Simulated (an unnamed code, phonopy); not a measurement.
Computed results, one entry a study.

```cif
data_inp
_symmetry_space_group_name_H-M 'F-43m'
_symmetry_Int_Tables_number 216
_cell_length_a 5.8271
_cell_length_b 5.8271
_cell_length_c 5.8271
_cell_angle_alpha 90.000
_cell_angle_beta 90.000
_cell_angle_gamma 90.000
_cell_volume 197.86
loop_
_atom_site_label
_atom_site_type_symbol
_atom_site_symmetry_multiplicity
_atom_site_Wyckoff_symbol
_atom_site_fract_x
_atom_site_fract_y
_atom_site_fract_z
_atom_site_occupancy
In1 In 4 a 0.00000 0.00000 0.00000 1
P1 P 4 d 0.25000 0.25000 0.75000 1
_calc_subject 'InP (F-43m): a volume series of phonon spectra'
_calc_method 'DFT LDA, scalar-relativistic, plane waves, PAW'
_calc_program 'unnamed code and phonopy 4.10.0'
_calc_settings_of_one_run 'cutoff 420 eV, 12×12×12 k-mesh, fixed occupations, 4×4×4 q-mesh'
_calc_cost '14 runs, 21 min in all on 4 threads of Arm Neoverse V2, shared host (the runs of this entry)'
_calc_notes 'The database entry behind the starting cell differs from later determinations by our own check (0.1 to 0.3 % short, probably kX units). In doubt: the program warns that the response may not be converged on this k-mesh (unnamed code), which bears on the force constants and all frequencies. The program’s warnings: field response mesh resolution and phonon interpolation lacks quadrupole term. The log warns that the k-mesh is coarse for the response calculation and asks for a check on a denser one.'
_calc_volume_expansion_coefficient_at_300_k '13.41 1e-6/K'
_calc_isothermal_bulk_modulus_at_300_k '68.08 GPa'
_calc_c_p_at_300_k '22.61 J/mol-atom/K'
_calc_grueneisen_parameter_at_300_k '0.606'
_calc_mean_mode_grueneisen_parameter_at_300_k '0.584'
```

[Logs are printed without paths, hosts, clocks, repeated set-up lines and the standing remarks that a program may print on its own settings, such as how far it seeks lower states.]

[Hosts, paths, dates, database ids (printed as entryN), source tags and the programs' standing remarks are cut or masked in the printed files.]

[A step with changed settings may run another functional than the one named; its input shows which.]
